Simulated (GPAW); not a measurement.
An input for GPAW 26.7.0 (MoS2 (R3m)):

```python
import json
import numpy as np
from gpaw.mpi import world
from gpaw.response.g0w0 import G0W0

gw = G0W0('full.gpw',
    filename='gw',
    kpts=[0, 1, 12],
    bands=(11, 15),
    ecut=39,
    nbands=29,
    integrate_gamma='WS',
    ppa=True)
gw.calculate()
res = {mode: {k: v for k, v in r.items() if k != 'sigma_eskwn'}
       for mode, r in gw.all_results.items()}

if world.rank == 0:
    with open('result.json', 'w') as f:
        json.dump(res, f, default=lambda x: x.tolist())
```

```sh
mpirun -n 4 gpaw python run.py
```

The stored states that it reads are on a 4×4×4 mesh. Symmetry: R3m, No. 160, trigonal system. Conventional cell: a = 3.160 Å, b = 3.160 Å, c = 18.450 Å, α = 90.00°, β = 90.00°, γ = 120.00°. Mo has 6 S at 2.39 Å nearest. Nearest to S lie 3 Mo at 2.39 Å. Nearest to S lie 3 Mo at 2.39 Å. Farther neighbours and most contacts between anions are not listed.

**Question.** How long will it take on 4 MPI ranks of Arm Neoverse V1, shared host, and how much memory?

It took 22 s; on shared hardware allow 11 s to 44 s. Peak host memory was 1.6 GiB.

The screening grows as filled bands × empty bands × pairs of k points, times the square of the screening basis for the matrix.

[Paths, hosts, dates, memory and timing lines, banners, echoed tables and standing remarks are left out of the program output.]

[Logs are printed without paths, hosts, clocks, repeated set-up lines and the standing remarks that a program may print on its own settings, such as how far it seeks lower states.]

[Runs of the session that timed out or met a known fault of the program may be left out.]

[Hosts, paths, dates, database ids (printed as entryN), source tags and the programs' standing remarks are cut or masked in the printed files.]
